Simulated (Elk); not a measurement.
# Electronic structure of magnetic BaMn2Sb2

How do the spin channels of BaMn2Sb2 fill?

Program: Elk 11.2.3 (patched build). Level of theory: PBE; all-electron APW+lo, Dirac cores, scalar-relativistic bands. Results are calculated unless marked as measured.

## 1. Set-up

The structure is tetragonal, space group I4/mmm (No. 139). Conventional cell: a = 4.530 Å, b = 4.530 Å, c = 12.944 Å, α = 90.00°, β = 90.00°, γ = 90.00°. Ba has 8 Sb at 3.66 Å and 8 Mn at 3.95 Å nearest. Nearest to Mn lie 4 Sb at 2.70 Å and 4 Mn at 3.20 Å and 4 Ba at 3.95 Å. Nearest to Sb lie 4 Mn at 2.70 Å and 1 Sb at 3.53 Å and 4 Ba at 3.66 Å. Farther neighbours are not listed.

The cell comes from a database of computed structures and need not be the stable phase.

## 2. Ground-state run

Bands and densities of states are read from a converged potential, so the magnetic state comes first.

This is the lowest of the starts that converged (antiferro +-).

The last three numbers of an atom's line are a seed field in its sphere. It points against the wanted moment and shrinks by the factor reducebf each loop.

The input, elk.in:

```
tasks
  0

xctype
  20

rgkmax
  7.0

nempty
  8

swidth
  0.003675

reducebf
  0.5

epsengy
  1e-05

maxscl
  100

lmaxi
  3

spinpol
  .true.

sppath
  './'

avec
  -4.28051880037 4.28051880037 12.23014118268
  4.28051880037 -4.28051880037 12.23014118268
  4.28051880037 4.28051880037 -12.23014118268

atoms
  3
  'Ba.in'
  1
  0.0000000000 0.0000000000 0.0000000000   0.000000 0.000000 0.000000
  'Mn.in'
  2
  0.7500000000 0.2500000000 0.5000000000   0.000000 0.000000 -0.175000
  0.2500000000 0.7500000000 0.5000000000   0.000000 0.000000 0.175000
  'Sb.in'
  2
  0.6362330000 0.6362330000 0.0000000000   0.000000 0.000000 0.000000
  0.3637670000 0.3637670000 0.0000000000   0.000000 0.000000 0.000000

ngridk
  10 10 10
```

Started as:

```bash
$ OMP_NUM_THREADS=4 elk
```

Numbers of over 12 decimals in the logs are rounded to 6 here.

The log of the run:

```text
Warning(init1): few empty states an atom for a second variation :    8.000000000
 they are its basis, with spin, DFT+U, afieldc (12 by default), in Hartree-Fock and RDMFT; 30 and more for pressures
Warning(gndstate): core states of species 3 leak from the muffin-tin :   0.7976278766E-03

--- INFO.OUT ---
┌─────────────────────────┐
│ Elk code version 11.2.3 │
└─────────────────────────┘

All units are atomic (Hartree, Bohr, etc.)

┌─────────────────────────────────────────────────┐
│ Ground-state run starting from atomic densities │
└─────────────────────────────────────────────────┘

Lattice vectors :
  -4.280518800       4.280518800       12.23014118
   4.280518800      -4.280518800       12.23014118
   4.280518800       4.280518800      -12.23014118

Species : 1 (Ba)
 parameters loaded from : Ba.in
 name : barium
 nuclear charge    :   -56.00000000
 electronic charge :    56.00000000
 atomic mass :    250331.8071
 muffin-tin radius :    2.800000000
 number of radial points in muffin-tin :   1393
 inner part over the whole radius :   0.9950032293E-02
 number on inner part of muffin-tin    :    996
 approximate nuclear radius :   0.9171481901E-04
 number of mesh points to nuclear radius :    504
 atomic positions (lattice), magnetic fields (Cartesian) :
  1 :   0.00000000  0.00000000  0.00000000    0.00000000  0.00000000  0.00000000

Species : 2 (Mn)
 parameters loaded from : Mn.in
 name : manganese
 nuclear charge    :   -25.00000000
 electronic charge :    25.00000000
 atomic mass :    100145.9370
 muffin-tin radius :    2.400000000
 number of radial points in muffin-tin :    993
 inner part over the whole radius :   0.9953723401E-02
 number on inner part of muffin-tin    :    700
 approximate nuclear radius :   0.7074591925E-04
 number of mesh points to nuclear radius :    330
 atomic positions (lattice), magnetic fields (Cartesian) :
  1 :  -0.25000000  0.25000000  0.50000000    0.00000000  0.00000000 -0.17500000
  2 :   0.25000000 -0.25000000  0.50000000    0.00000000  0.00000000  0.17500000

Species : 3 (Sb)
 parameters loaded from : Sb.in
 name : antimony
 nuclear charge    :   -51.00000000
 electronic charge :    51.00000000
 atomic mass :    221954.9021
 muffin-tin radius :    2.600000000
 number of radial points in muffin-tin :   1193
 inner part over the whole radius :   0.9886087340E-02
 number on inner part of muffin-tin    :    850
 approximate nuclear radius :   0.8886795689E-04
 number of mesh points to nuclear radius :    429
 atomic positions (lattice), magnetic fields (Cartesian) :
  1 :  -0.36376700 -0.36376700  0.00000000    0.00000000  0.00000000  0.00000000
  2 :   0.36376700  0.36376700  0.00000000    0.00000000  0.00000000  0.00000000

Total number of atoms per unit cell :    5
Total muffin-tin volume :    355.0083474
 ratio of muffin-tin to unit cell volume :   0.3960538920

Spin treatment :
 spin-polarised
 global magnetic field (Cartesian) :    0.000000000       0.000000000       0.000000000
 collinear magnetisation in z-direction

Number of Bravais lattice symmetries :   16
Number of crystal symmetries         :   16
Crystal has inversion symmetry
Real symmetric eigensolver will be used

k-point grid :     10    10    10
k-point offset :    0.000000000       0.000000000       0.000000000
k-point set is reduced with full crystal symmetry group
Total number of k-points :      102

Muffin-tin radius times maximum |G+k| :    7.000000000
 using average radius
Maximum |G+k| for APW functions       :    2.734375000
Maximum (1/2)|G+k|²                   :    3.738403320
Maximum |G| for potential and density :    12.00000000
Constant for pseudocharge density :    8
 order of it for each species :   15  15  15
 order of it for pair densities of each species (exact exchange by exxq0 0: 15) :   12   8  10
Radial integration step length :    1

G-vector grid sizes :     54    54    54
Number of G-vectors :    26155

Maximum angular momentum used for
 APW functions            :    8
 outer part of muffin-tin :    6
 inner part of muffin-tin :    3

Number of empty states         :     40
Total number of valence states :    162
Total number of core states    :    128

Third-order local-orbitals added for an l without core states : T
Total number of local-orbitals :     94

Exchange-correlation functional :     20     0     0
 Perdew-Burke-Ernzerhof, Phys. Rev. Lett. 77, 3865 (1996)
 gradient requirement :    1
 generalised gradient approximation (GGA)

Smearing type :    3
 Fermi-Dirac
Smearing width :   0.3675000000E-02
Effective electronic temperature (K) :    1160.473216

Mixing type :    3
 Broyden mixing, J. Phys. A: Math. Gen. 17, L317 (1984)

Kohn-Sham potential initialised from atomic data

┌──────────────────────────────┐
│ Self-consistent loop started │
└──────────────────────────────┘

┌─────────────────┐
│ Loop number : 1 │
└─────────────────┘

Energies :
 Fermi                       :     0.104546
 sum of occupied eigenvalues :     -14231.570759266
 electron kinetic            :      24720.804778971
 core electron kinetic       :      23920.854241895
 Coulomb                     :     -47500.611305550
 Coulomb potential           :     -38083.490630644
 nuclear-nuclear             :     -2310.7457361154
 electron-nuclear            :     -52343.717437964
 Hartree                     :      7153.8518685295
 Madelung                    :     -28458.865990228
 xc potential                :     -868.62669370393
 xc effective B-field        :    -0.280946
 external B-field            :      0.000000
 exchange                    :     -634.35616782833
 correlation                 :     -10.839124258828
 electron entropic           :    -0.53147521603950E-02
 total energy                :     -23425.007133419
 (external B-field energy excluded from total)

Density of states at Fermi energy :    112.2925501
 (states/Hartree/unit cell)

Estimated indirect band gap :   0.2736210899E-03
 from k-point 30 to k-point 50
Estimated direct band gap   :   0.5848414755E-02
 at k-point 22

Charges :
 core                        :    128.0000000
 valence                     :    80.00000000
 interstitial                :    8.137945033
 muffin-tins (core leakage)
  species : 1 (Ba)
   atom 1                    :    53.50504473     (  0.5090575421E-05)
  species : 2 (Mn)
   atom 1                    :    24.27012699     ( -0.2246773612E-06)
   atom 2                    :    24.27012699     ( -0.2246773612E-06)
  species : 3 (Sb)
   atom 1                    :    48.90837813     (  0.8226337712E-03)
   atom 2                    :    48.90837813     (  0.8226337712E-03)
 total in muffin-tins        :    199.8620550
 total calculated charge     :    207.9980843
 total charge                :    208.0000000
 error                       :   0.1915731231E-02

Moments :
 interstitial                :   0.3640272922E-16
 muffin-tins
  species : 1 (Ba)
   atom 1                    :   0.1294156825E-23
  species : 2 (Mn)
   atom 1                    :    2.781441806
   atom 2                    :   -2.781441806
  species : 3 (Sb)
   atom 1                    :  -0.1951406493E-20
   atom 2                    :   0.1951406493E-20
 total in muffin-tins        :    0.000000000
 total moment                :   0.3640272922E-16

[... earlier loops left out ...]

┌──────────────────┐
│ Loop number : 20 │
└──────────────────┘

Energies :
 Fermi                       :     0.247418
 sum of occupied eigenvalues :     -14209.599401089
 electron kinetic            :      24717.576215047
 core electron kinetic       :      23920.083359039
 Coulomb                     :     -47496.946388623
 Coulomb potential           :     -38086.469224852
 nuclear-nuclear             :     -2310.7457361154
 electron-nuclear            :     -52332.882454917
 Hartree                     :      7146.6818024100
 Madelung                    :     -28453.711776197
 xc potential                :     -840.21143706741
 xc effective B-field        :    -0.494954
 external B-field            :      0.000000
 exchange                    :     -633.81292480935
 correlation                 :     -10.821354587830
 electron entropic           :    -0.15675847862294E-02
 total energy                :     -23424.006020557
 (external B-field energy excluded from total)

Density of states at Fermi energy :    27.94614896
 (states/Hartree/unit cell)

Estimated indirect band gap :   0.4866756299E-02
 from k-point 101 to k-point 31
Estimated direct band gap   :   0.1215764640E-01
 at k-point 69

Charges :
 core                        :    128.0000000
 valence                     :    80.00000000
 interstitial                :    8.647925755
 muffin-tins (core leakage)
  species : 1 (Ba)
   atom 1                    :    53.66551380     (  0.5036516377E-05)
  species : 2 (Mn)
   atom 1                    :    23.65759366     ( -0.2246773185E-06)
   atom 2                    :    23.65759366     ( -0.2246773185E-06)
  species : 3 (Sb)
   atom 1                    :    49.18568656     (  0.7976278766E-03)
   atom 2                    :    49.18568656     (  0.7976278766E-03)
 total in muffin-tins        :    199.3520742
 total calculated charge     :    207.9981551
 total charge                :    208.0000000
 error                       :   0.1844940130E-02

Moments :
 interstitial                :  -0.1094945645E-16
 muffin-tins
  species : 1 (Ba)
   atom 1                    :   0.9610306033E-22
  species : 2 (Mn)
   atom 1                    :    3.657233031
   atom 2                    :   -3.657233031
  species : 3 (Sb)
   atom 1                    :   0.2384012985E-20
   atom 2                    :  -0.2384012985E-20
 total in muffin-tins        :    0.000000000
 total moment                :  -0.1094945645E-16

┌──────────────────────────────┐
│ Self-consistent loop stopped │
└──────────────────────────────┘

Warning : core states of species 3 leak from the muffin-tin :   0.7976278766E-03

Wrote STATE.OUT
```

It took 14 min on 4 threads of Arm Neoverse V1, shared host; peak memory 0.74 GiB.

Spin moment in the muffin-tin sphere by atom:

| atom | spin moment in the muffin-tin sphere (μB) |
| --- | --- |
| Ba1 | 0.00 |
| Mn2 | 3.66 |
| Mn3 | -3.66 |
| Sb4 | 0.00 |
| Sb5 | 0.00 |

Numbers from this step:

```yaml
density_of_states_at_the_fermi_level: 1.027 states/eV/cell
moment_between_the_spheres: 0 μB
magnetization: 0 μB
final_state: antiferromagnetic
```

## 3. Bands and density of states

The potential is kept. Point names follow a standard table for this cell's lattice and can differ from other conventions. The density of states is interpolated from the levels on the mesh (so its value at the Fermi level can differ from the smeared one of the ground-state run), and the bands are solved anew along a path of special points.

Changes to elk.in since step 2:

```diff
@@ -1,3 +1,7 @@
 tasks
-  0
+  10
+  20
+  15
+  33
+  73
 
@@ -45,4 +49,4 @@
   2
-  0.7500000000 0.2500000000 0.5000000000   0.000000 0.000000 -0.175000
-  0.2500000000 0.7500000000 0.5000000000   0.000000 0.000000 0.175000
+  0.7500000000 0.2500000000 0.5000000000   0.000000 0.000000 -0.000175
+  0.2500000000 0.7500000000 0.5000000000   0.000000 0.000000 0.000175
   'Sb.in'
@@ -54 +58,22 @@
   10 10 10
+
+wplot
+  300 60 1
+  -0.35000 0.25000
+
+plot1d
+  7 84
+  0.00000000 0.00000000 0.00000000
+  0.00000000 0.00000000 0.50000000
+  0.25000000 0.25000000 0.25000000
+  0.00000000 0.50000000 0.00000000
+  0.00000000 0.00000000 0.00000000
+  0.50000000 0.50000000 -0.50000000
+  0.28062456 0.71937544 -0.28062456
+
+plot3d
+  0 0 0
+  1 0 0
+  0 1 0
+  0 0 1
+  37 37 37
```

Started as:

```bash
$ OMP_NUM_THREADS=4 elk
```

The log of the run:

```text
┌─────────────────────────────────┐
│ Elk code version 11.2.3 started │
└─────────────────────────────────┘

Info(readinput): the functional depends on the density's gradient
 muffin-tin radial points multiplied by    2.00000
 (not where nrmtscf is given)

┌───────────────────┐
│ Current task : 10 │
└───────────────────┘

Info(writedos):
 Total density of states written to TDOS.OUT

 Partial density of states written to PDOS_Sss_Aaaaa.OUT
 for all species and atoms

 Spin-quantisation axis :    0.000000000       0.000000000       1.000000000

 Eigenvalues of a random matrix symmetrised with the site
 symmetries in the Yₗₘ basis written to ELMIREP.OUT for all
 species and atoms. Degenerate eigenvalues correspond to
 irreducible representations of each site symmetry group

 Interstitial density of states written to IDOS.OUT

 Fermi energy is at zero in plots

 DOS units are states/Hartree/unit cell

┌───────────────────┐
│ Current task : 20 │
└───────────────────┘

Info(bandstr):
 Band structure plot written to BAND.OUT

 Fermi energy is at zero in plot

 Vertex location lines written to BANDLINES.OUT

┌───────────────────┐
│ Current task : 15 │
└───────────────────┘

Warning(init1): few empty states an atom for a second variation :    8.000000000
 they are its basis, with spin, DFT+U, afieldc (12 by default), in Hartree-Fock and RDMFT; 30 and more for pressures

Info(writelsj):
 muffin-tin L, S and J expectation values written to LSJ.OUT

┌───────────────────┐
│ Current task : 33 │
└───────────────────┘

Info(rhoplot): 3D density plot written to RHO3D.OUT

┌───────────────────┐
│ Current task : 73 │
└───────────────────┘

Info(vecplot):
 3D magnetisation density written to MAG3D.OUT

┌──────────────────┐
│ Elk code stopped │
└──────────────────┘
```

Elapsed: 7 min, on 4 threads; peak memory 0.95 GiB; 22 min of CPU time.

The electronic bands at the labelled points (eV, zero at the Fermi level; # counts the bands kept):

| point | up #11 | up #12 | up #13 | up #14 | down #11 | down #12 | down #13 | down #14 |
| --- | --- | --- | --- | --- | --- | --- | --- | --- |
| Γ | -0.53 | -0.19 | 0.27 | 0.40 | -0.53 | -0.19 | 0.27 | 0.40 |
| 0.52 of the way | -1.51 | -0.04 | 0.34 | 0.66 | -1.51 | -0.04 | 0.34 | 0.66 |
| X | -1.83 | -0.88 | 0.08 | 0.65 | -1.83 | -0.88 | 0.08 | 0.65 |
| halfway | -1.81 | -0.99 | 0.22 | 0.61 | -1.81 | -0.99 | 0.22 | 0.61 |
| P | -1.79 | -1.09 | 0.37 | 0.54 | -1.79 | -1.09 | 0.37 | 0.54 |
| 0.47 of the way | -1.77 | -0.63 | 0.43 | 0.57 | -1.77 | -0.63 | 0.43 | 0.57 |
| N | -1.05 | -0.47 | 0.38 | 0.75 | -1.05 | -0.47 | 0.38 | 0.75 |
| halfway | -0.81 | -0.29 | 0.51 | 0.70 | -0.81 | -0.29 | 0.51 | 0.70 |
| Γ | -0.53 | -0.19 | 0.27 | 0.40 | -0.53 | -0.19 | 0.27 | 0.40 |
| 0.45 of the way | -0.50 | -0.45 | -0.08 | 0.89 | -0.50 | -0.45 | -0.08 | 0.89 |
| M | -0.42 | -0.42 | 0.09 | 0.14 | -0.42 | -0.42 | 0.09 | 0.14 |
| halfway | -0.85 | -0.52 | 0.62 | 0.65 | -0.85 | -0.52 | 0.62 | 0.65 |
| S | -0.87 | -0.48 | 0.45 | 0.77 | -0.87 | -0.48 | 0.45 | 0.77 |

The density of states has structure finer than the step of the table below, so its rows give means over 1 eV, whole bins alone (the curve runs from -9.52 to 6.75 eV). Peaks (eV: height): up = down -3.3: 7.47, -2.7: 4.97, -2.4: 4.68, 1.0: 4.63; Ba1 p up = Ba1 p down -4.5: 0.0266, -3.4: 0.0459, -1.9: 0.0291, 6.5: 0.05; Mn2 d up -3.3: 3.81, -3.0: 2.32, -2.7: 3.11, -2.4: 2.88; Mn2 d down -0.5: 0.454, 0.7: 2.76, 1.0: 2.91, 1.3: 2.29; Sb4 p up -4.5: 0.344, -3.3: 0.672, -2.7: 0.236, -1.9: 0.321.

Table of density of states by energy, zero at the Fermi level; means over each step; values in states/eV/cell:

| energy (eV) | up = down | Ba1 p up = Ba1 p down | Mn2 d up | Mn2 d down | Sb4 p up | Sb4 p down |
| --- | --- | --- | --- | --- | --- | --- |
| -9 | 1.20 | 0.0192 | 0.0222 | 0.0126 | 0.00340 | 0.00340 |
| -8 | 0 | 0 | 0 | 0 | 0 | 0 |
| -7 | 0 | 0 | 0 | 0 | 0 | 0 |
| -6 | 0 | 0 | 0 | 0 | 0 | 0 |
| -5 | 0.351 | 0.00278 | 0.0249 | 0.00791 | 0.0421 | 0.0421 |
| -4 | 1.73 | 0.0155 | 0.350 | 0.0318 | 0.193 | 0.193 |
| -3 | 3.93 | 0.0224 | 2.15 | 0.0622 | 0.277 | 0.277 |
| -2 | 2.98 | 0.0179 | 1.30 | 0.212 | 0.216 | 0.216 |
| -1 | 1.54 | 0.00664 | 0.387 | 0.275 | 0.138 | 0.139 |
| 0 | 1.19 | 0.00368 | 0.108 | 0.559 | 0.0499 | 0.0497 |
| 1 | 3.53 | 0.0102 | 0.136 | 2.14 | 0.0651 | 0.0651 |
| 2 | 1.33 | 0.00321 | 0.0433 | 0.478 | 0.0637 | 0.0637 |
| 3 | 2.45 | 0.0130 | 0.0694 | 0.369 | 0.0637 | 0.0637 |
| 4 | 2.37 | 0.0140 | 0.0513 | 0.192 | 0.0819 | 0.0819 |
| 5 | 1.69 | 0.0169 | 0.0319 | 0.0891 | 0.0694 | 0.0693 |
| 6 | 1.96 | 0.0372 | 0.0389 | 0.0978 | 0.0928 | 0.0928 |

## 4. Outcome

```
state          : antiferromagnetic
largest moment : 3.66 μB
```

Right at the Fermi level (the table gives means over its steps) the density of states is 0.015 states/eV a cell for spin up and 0.015 for spin down. Within the window shown, the centres of the Mn2 d states of the two spins lie 3.3 eV apart, a rough measure of the splitting of the spins. The state is the lowest of the starts that converged. These are Kohn–Sham levels without spin–orbit coupling.

[Logs and program files are shortened in this print: banners, set-up blocks, solver, clock and traceback lines can be left out without a mark of their own.]

[Logs are printed without paths, hosts, clocks, repeated set-up lines and the standing remarks that a program may print on its own settings, such as how far it seeks lower states.]

[Hosts, paths, dates, database ids (printed as entryN), source tags and the programs' standing remarks are cut or masked in the printed files.]

[Where a cell is said to come from a database of computed structures, the database is the Materials Project.]
